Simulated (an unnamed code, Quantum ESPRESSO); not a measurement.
# MoS2 (P-6m2): zone-centre phonons

Aim: the zone-centre modes of MoS2 (P-6m2).

Method: DFT PBEsol, scalar-relativistic, plane waves, PseudoDojo stringent norm-conserving pseudopotentials, in Quantum ESPRESSO 7.5.

### 1. The structure

Symmetry: P-6m2, No. 187, hexagonal system. Conventional cell: a = 3.184 Å, b = 3.184 Å, c = 17.335 Å, α = 90.00°, β = 90.00°, γ = 120.00°. Nearest to Mo lie 6 S at 2.41 Å. Nearest to S lie 3 Mo at 2.41 Å. Farther neighbours and most contacts between anions are not listed.

### 2. A first look

A cheap run with smearing and empty bands tells whether the crystal has a gap, which decides between fixed occupations and smearing later on.

Input file probe.in:

```
&control
   calculation = 'scf'
   prefix = 'x'
   outdir = './tmp'
   pseudo_dir = './pseudo'
   tprnfor = .true.
   tstress = .true.
   verbosity = 'high'
/
&system
   ibrav = 0
   nat = 3
   ntyp = 2
   ecutwfc = 80.0
   occupations = 'smearing'
   smearing = 'gaussian'
   degauss = 0.01
/
&electrons
   conv_thr = 1.0d-07
   mixing_beta = 0.7
   electron_maxstep = 100
/
ATOMIC_SPECIES
 Mo     95.9500  Mo.upf
 S      32.0600  S.upf
CELL_PARAMETERS angstrom
     3.184126080    0.000000000    0.000000000
    -1.592063040    2.757534080    0.000000000
     0.000000000    0.000000000   17.334599950
ATOMIC_POSITIONS crystal
 Mo     0.000000000   0.000000000   0.000000000
 S      0.333333330   0.666666670   0.089492980
 S      0.333333330   0.666666670   0.910507020
K_POINTS automatic
 6 6 1 0 0 0
```

Run with:

```bash
$ OMP_NUM_THREADS=1 mpirun -n 4 pw.x -nk 4 -in probe.in > probe.out
```

The log of the run:

```text
[banners, grids, parts of the stress and lines that vanish by symmetry left out]
Program PWSCF v.7.5
     Message from routine setup:
     using ibrav=0 with symmetry is DISCOURAGED, use correct ibrav instead
[...]
kinetic-energy cutoff     =      80.0000  Ry
     charge density cutoff     =     320.0000  Ry
     scf convergence threshold =      1.0E-07
[...]
Exchange-correlation= PBESOL
                           (   1   4  10   8   0   0   0)
[...]
12 Sym. Ops. (no inversion) found
[...]
(     0          1          0      )
                  (     0          0          1      )
[...]
(  0.0000000  1.0000000  0.0000000 )
                  (  0.0000000  0.0000000  1.0000000 )
[...]
(     1          1          0      )
                  (     0          0         -1      )
[...]
(    -1          0          0      )
                  (     0          0          1      )
[...]
( -0.8660254 -0.5000000  0.0000000 )
                  (  0.0000000  0.0000000  1.0000000 )
[...]
number of k points=     7  Gaussian smearing, width (Ry)=  0.0100
[...]
End of self-consistent calculation
[...]
the Fermi energy is     0.6460 ev
!    total energy              =    -184.83040731 Ry
[...]
convergence has been achieved in   8 iterations
[...]
atom    1 type  1   force =     0.00000000    0.00000000    0.00000000
     atom    2 type  2   force =     0.00000000    0.00000000   -0.00528369
     atom    3 type  2   force =     0.00000000    0.00000000    0.00528369
[...]
Total force =     0.007472     Total SCF correction =     0.000167
[...]
total   stress  (Ry/bohr**3)                   (kbar)     P=      -11.27
[...]
XML data file, charge density, pseudopotentials, collected wavefunctions

   JOB DONE.
```

The job ended after 5.8 s (4 MPI ranks of Intel Xeon 6975P-C (Granite Rapids), shared host).

Read from the output:

- volume per atom: 50.73 Å³
- pressure: -1.127 GPa
- gap on the k-mesh: 1.586 eV

A gap of 1.6 eV opens on this mesh, so the crystal is taken as an insulator; the start stands at -1.1 GPa.

### 3. Relaxing the cell and atoms

The relaxation runs at a cutoff a fifth above that of the response, since stress converges more slowly with the basis than frequencies do. Forces and stress are brought to rest with tight thresholds.

Input file relax.in:

```
&control
   calculation = 'vc-relax'
   prefix = 'x'
   outdir = './tmp'
   pseudo_dir = './pseudo'
   tprnfor = .true.
   tstress = .true.
   forc_conv_thr = 2.0d-05
   etot_conv_thr = 1.0d-07
   nstep = 40
/
&system
   ibrav = 0
   nat = 3
   ntyp = 2
   ecutwfc = 96
   occupations = 'fixed'
   nbnd = 15
/
&electrons
   conv_thr = 1.0d-11
   mixing_beta = 0.7
   electron_maxstep = 100
/
&ions
/
&cell
   press_conv_thr = 0.2
/
ATOMIC_SPECIES
 Mo     95.9500  Mo.upf
 S      32.0600  S.upf
CELL_PARAMETERS angstrom
     3.184126080    0.000000000    0.000000000
    -1.592063040    2.757534080    0.000000000
     0.000000000    0.000000000   17.334599950
ATOMIC_POSITIONS crystal
 Mo     0.000000000   0.000000000   0.000000000
 S      0.333333330   0.666666670   0.089492980
 S      0.333333330   0.666666670   0.910507020
K_POINTS automatic
 9 9 2 0 0 0
```

Run with:

```bash
$ OMP_NUM_THREADS=1 mpirun -n 4 pw.x -nk 4 -in relax.in > relax.out
```

The log of the run:

```text
[banners, grids, parts of the stress and lines that vanish by symmetry left out]
[banner, memory and clock lines left out]
Program PWSCF v.7.5

[...]
kinetic-energy cutoff     =      96.0000  Ry
     charge density cutoff     =     384.0000  Ry
     scf convergence threshold =      1.0E-11
[...]
energy convergence thresh.=      1.0E-07
     force convergence thresh. =      2.0E-05
     press convergence thresh. =      2.0E-01
     Exchange-correlation= PBESOL
                           (   1   4  10   8   0   0   0)
[...]
12 Sym. Ops. (no inversion) found
[...]
number of k points=    24
[...]
End of self-consistent calculation
[...]
highest occupied, lowest unoccupied level (ev):    -0.2271    1.3587
!    total energy              =    -184.83055147 Ry
[...]
convergence has been achieved in  14 iterations
[...]
atom    1 type  1   force =     0.00000000    0.00000000    0.00000000
     atom    2 type  2   force =     0.00000000    0.00000000   -0.00545545
     atom    3 type  2   force =     0.00000000    0.00000000    0.00545545
     Total force =     0.007715     Total SCF correction =     0.000007
[...]
total   stress  (Ry/bohr**3)                   (kbar)     P=      -11.29
[...]
number of bfgs steps    =   0
[...]
CELL_PARAMETERS (angstrom)
[...]
ATOMIC_POSITIONS (crystal)
Mo               0.0000000000        0.0000000000        0.0000000000
S                0.3333333300        0.6666666700        0.0893264401
S                0.3333333300        0.6666666700        0.9106735599
[...]
New effective cutoffs (rho, wfc):  385.80   96.47
[...]
End of self-consistent calculation
[...]
highest occupied, lowest unoccupied level (ev):    -0.1972    1.4049
!    total energy              =    -184.83104110 Ry
[...]
convergence has been achieved in   9 iterations
[...]
atom    1 type  1   force =     0.00000000    0.00000000   -0.00000000
     atom    2 type  2   force =    -0.00000000   -0.00000000   -0.00044932
     atom    3 type  2   force =    -0.00000000   -0.00000000    0.00044932
     Total force =     0.000635     Total SCF correction =     0.000008
[...]
total   stress  (Ry/bohr**3)                   (kbar)     P=       -7.41
[...]
number of bfgs steps    =   1
[...]
CELL_PARAMETERS (angstrom)
[...]
ATOMIC_POSITIONS (crystal)
Mo               0.0000000000        0.0000000000       -0.0000000000
[...]
New effective cutoffs (rho, wfc):  388.54   97.19
[...]
End of self-consistent calculation
[...]
highest occupied, lowest unoccupied level (ev):    -0.1711    1.4867
!    total energy              =    -184.83147360 Ry
[...]
convergence has been achieved in  12 iterations
[...]
atom    1 type  1   force =     0.00000000    0.00000000   -0.00000000
     atom    2 type  2   force =     0.00000000   -0.00000000    0.00381256
     atom    3 type  2   force =    -0.00000000   -0.00000000   -0.00381256
     Total force =     0.005392     Total SCF correction =     0.000001
[...]
total   stress  (Ry/bohr**3)                   (kbar)     P=       -3.01
[...]
number of bfgs steps    =   2
[...]
CELL_PARAMETERS (angstrom)
[...]
ATOMIC_POSITIONS (crystal)
[...]
New effective cutoffs (rho, wfc):  392.44   98.19
[...]
atom    2 type  2   force =     0.00000000    0.00000000    0.00366954
[...]
Total force =     0.005190     Total SCF correction =     0.000005
[...]
total   stress  (Ry/bohr**3)                   (kbar)     P=        1.46
[...]
number of bfgs steps    =   4
[...]
CELL_PARAMETERS (angstrom)
[...]
ATOMIC_POSITIONS (crystal)
[...]
New effective cutoffs (rho, wfc):  394.30   98.67
[...]
highest occupied, lowest unoccupied level (ev):    -0.1129    1.6953
!    total energy              =    -184.83187822 Ry
[...]
convergence has been achieved in   9 iterations
[...]
Total force =     0.000695     Total SCF correction =     0.000004
[...]
total   stress  (Ry/bohr**3)                   (kbar)     P=        0.37
[...]
number of bfgs steps    =   5
[...]
CELL_PARAMETERS (angstrom)
[...]
ATOMIC_POSITIONS (crystal)
[...]
New effective cutoffs (rho, wfc):  394.17   98.64
[...]
highest occupied, lowest unoccupied level (ev):    -0.1148    1.6925
!    total energy              =    -184.83187909 Ry
[...]
convergence has been achieved in   8 iterations
[...]
atom    2 type  2   force =    -0.00000000   -0.00000000    0.00003600
     atom    3 type  2   force =     0.00000000    0.00000000   -0.00003600
     Total force =     0.000051     Total SCF correction =     0.000001
[...]
total   stress  (Ry/bohr**3)                   (kbar)     P=        0.04
[...]
number of bfgs steps    =   6
[...]
CELL_PARAMETERS (angstrom)
[...]
ATOMIC_POSITIONS (crystal)
[...]
New effective cutoffs (rho, wfc):  394.14   98.63
[...]
End of self-consistent calculation
[...]
highest occupied, lowest unoccupied level (ev):    -0.1153    1.6915
!    total energy              =    -184.83187910 Ry
[...]
convergence has been achieved in   6 iterations
[...]
atom    1 type  1   force =     0.00000000    0.00000000    0.00000000
     atom    2 type  2   force =     0.00000000    0.00000000    0.00000633
     atom    3 type  2   force =    -0.00000000   -0.00000000   -0.00000633
     Total force =     0.000009     Total SCF correction =     0.000001
[...]
total   stress  (Ry/bohr**3)                   (kbar)     P=       -0.01
[...]
bfgs converged in   8 scf cycles and   7 bfgs steps
[...]
End of BFGS Geometry Optimization
     Final enthalpy           =    -184.8318791031 Ry
     File ./tmp/x.bfgs deleted, as requested
[...]
CELL_PARAMETERS (angstrom)
[...]
ATOMIC_POSITIONS (crystal)
[...]
S                0.3333333300        0.6666666700        0.0897919679
S                0.3333333300        0.6666666700        0.9102080321
[...]
Final scf calculation at the relaxed structure.
[...]
kinetic-energy cutoff     =      96.0000  Ry
     charge density cutoff     =     384.0000  Ry
     scf convergence threshold =      1.8E-13
[...]
press convergence thresh. =      2.0E-01
     Exchange-correlation= PBESOL
                           (   1   4  10   8   0   0   0)
[...]
12 Sym. Ops. (no inversion) found
[...]
number of k points=    24
[...]
c_bands:  1 eigenvalues not converged
     c_bands:  1 eigenvalues not converged
[...]
End of self-consistent calculation
[...]
highest occupied, lowest unoccupied level (ev):    -0.1153    1.6915
!    total energy              =    -184.83187459 Ry
[...]
convergence has been achieved in  14 iterations
[...]
atom    1 type  1   force =     0.00000000    0.00000000    0.00000000
     atom    2 type  2   force =     0.00000000   -0.00000000    0.00000673
     atom    3 type  2   force =    -0.00000000    0.00000000   -0.00000673
     Total force =     0.000010     Total SCF correction =     0.000001
[...]
total   stress  (Ry/bohr**3)                   (kbar)     P=       -0.01
[...]
XML data file, charge density, pseudopotentials, collected wavefunctions
```

The job ended after 2.7 min (4 MPI ranks; 11 min of CPU time).

Step by step:

```csv
step,energy less that of the first step (eV),largest force (eV/Å),pressure (GPa),volume (Å³)
1,0.0000,0.1403,-1.13,152.20
2,-0.0067,0.0116,-0.74,151.33
3,-0.0125,0.0980,-0.30,150.15
4,-0.0165,0.1489,0.13,148.70
5,-0.0176,0.0943,0.15,148.31
6,-0.0181,0.0126,0.04,148.24
7,-0.0181,0.0009,0.00,148.30
8,-0.0181,0.0002,0.00,148.31
9,-0.0180,0.0002,0.00,148.31
```

```csv
"conventional cell, symmetrised",before,after,change
a (Å),3.184,3.141,-1.4 %
b (Å),3.184,3.141,-1.4 %
```

The relaxed structure:

```
Mo S
1.0
     3.14106    0.00000    0.00000
    -1.57053    2.72024    0.00000
     0.00000    0.00000   17.35795
Mo S
1 2
Cartesian
  0.0000 0.0000 0.0000
  0.0000 1.8135 1.5586
  0.0000 1.8135 15.7993
```

The last row of the table of steps is pw.x's closing run on a basis chosen anew for the final cell, so its energy can jump.

Numbers from this step:

```yaml
volume_per_atom: 49.44 Å³
pressure: -6.67e-4 GPa
gap_on_the_k_mesh: 1.807 eV
```

The volume changes by -2.6 % from the cell with which this run began.

### 4. Self-consistent run for the response

The response is built on this ground state, so it is converged far tighter than an energy would need. With a gap, occupations are fixed, which also allows the response to an electric field.

Input file scf.in:

```
&control
   calculation = 'scf'
   prefix = 'x'
   outdir = './tmp'
   pseudo_dir = './pseudo'
   tprnfor = .true.
   tstress = .true.
/
&system
   ibrav = 0
   nat = 3
   ntyp = 2
   ecutwfc = 80.0
   occupations = 'fixed'
   nbnd = 15
/
&electrons
   conv_thr = 1.0d-12
   mixing_beta = 0.7
   electron_maxstep = 100
/
ATOMIC_SPECIES
 Mo     95.9500  Mo.upf
 S      32.0600  S.upf
CELL_PARAMETERS angstrom
     3.141057540    0.000000000    0.000000000
    -1.570528770    2.720235624    0.000000000
     0.000000000    0.000000000   17.357951561
ATOMIC_POSITIONS crystal
 Mo     0.000000000   0.000000000   0.000000000
 S      0.333333333   0.666666667   0.089791968
 S      0.333333333   0.666666667   0.910208032
K_POINTS automatic
 9 9 2 0 0 0
```

Run with:

```bash
$ OMP_NUM_THREADS=1 mpirun -n 4 pw.x -nk 4 -in scf.in > scf.out
```

The log of the run:

```text
[banners, grids, parts of the stress and lines that vanish by symmetry left out]
[banner, memory and clock lines left out]
Program PWSCF v.7.5

[...]
kinetic-energy cutoff     =      80.0000  Ry
     charge density cutoff     =     320.0000  Ry
     scf convergence threshold =      1.0E-12
[...]
Exchange-correlation= PBESOL
                           (   1   4  10   8   0   0   0)
[...]
12 Sym. Ops. (no inversion) found
[...]
number of k points=    24
[...]
End of self-consistent calculation
[...]
highest occupied, lowest unoccupied level (ev):    -0.1154    1.6915
!    total energy              =    -184.83183177 Ry
[...]
convergence has been achieved in  15 iterations
[...]
atom    1 type  1   force =     0.00000000    0.00000000    0.00000000
     atom    2 type  2   force =     0.00000000   -0.00000000    0.00001044
     atom    3 type  2   force =     0.00000000   -0.00000000   -0.00001044
     Total force =     0.000015     Total SCF correction =     0.000001
[...]
total   stress  (Ry/bohr**3)                   (kbar)     P=       -0.03
[...]
XML data file, charge density, pseudopotentials, collected wavefunctions
```

Wall time 18 s (4 MPI ranks).

Read from the output:

```
pressure : -0.002667 GPa
```

The cell stands at -0.0027 GPa, close enough for phonons.

(Part 1 of 3 ends here.)

[Host names and launcher messages were left out of these logs when they were recorded.]

[Logs are printed without paths, hosts, clocks, repeated set-up lines and the standing remarks that a program may print on its own settings, such as how far it seeks lower states.]

[Hosts, paths, dates, database ids (printed as entryN), source tags and the programs' standing remarks are cut or masked in the printed files.]
